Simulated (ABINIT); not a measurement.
An input for ABINIT 10.8.3 (LaWN3 (R3m)):

```
acell 3*1.0 Angstrom
rprim 
  2.851274172693 1.646183911121 2.354208060912
  -2.851274172693 1.646183911121 2.354208060912
  -0.000000000000 -3.292367822292 2.354208060877
ntypat 3
znucl 57 74 7
natom 5
typat 1 2 3 3 3
xred 
  0.045418000000 0.045418000000 0.045418000000
  0.550814000000 0.550814000000 0.550814000000
  0.086918000000 0.595930000000 0.595930000000
  0.595930000000 0.595930000000 0.086918000000
  0.595930000000 0.086918000000 0.595930000000
pp_dirpath "pseudos"
pseudos "La.upf, W.upf, N.upf"
ecut 50
ngkpt 2 2 2
nshiftk 1
shiftk 0 0 0
kptopt 1
chksymbreak 0
istwfk *1
occopt 1
irdwfk 1
optdriver 3
nband 217
ecuteps 5.3
inclvkb 2
awtr 1
symchi 1
gwcalctyp 1
nfreqre 0
nfreqim 8
gwrpacorr 1
indata_prefix "in"
outdata_prefix "out"
tmpdata_prefix "tmp"
```

```sh
OMP_NUM_THREADS=1 mpirun -n 4 abinit run.abi > log
```

Q: How long will it take on 4 MPI ranks of Arm Neoverse V1, shared host, and how much memory?

It took 45 s; on shared hardware allow 22 s to 90 s. Peak host memory was 1.2 GiB.

[Paths, hosts, dates, memory and timing lines, banners, echoed tables and standing remarks are left out of the program output.]

[Logs are printed without paths, hosts, clocks, repeated set-up lines and the standing remarks that a program may print on its own settings, such as how far it seeks lower states.]

[Runs of the session that timed out or met a known fault of the program may be left out.]

[Hosts, paths, dates, database ids (printed as entryN), source tags and the programs' standing remarks are cut or masked in the printed files.]

[G0W0 gaps are taken among the corrected bands and points alone; a level outside them can change the order at an edge.]

[Where the unnamed code stands beside ABINIT at settings called matched, ABINIT's density can come from a denser mesh and the files from another edition; pairs whose starting gaps differed by over 0.03 eV were left out, so agreement reads better than it is.]
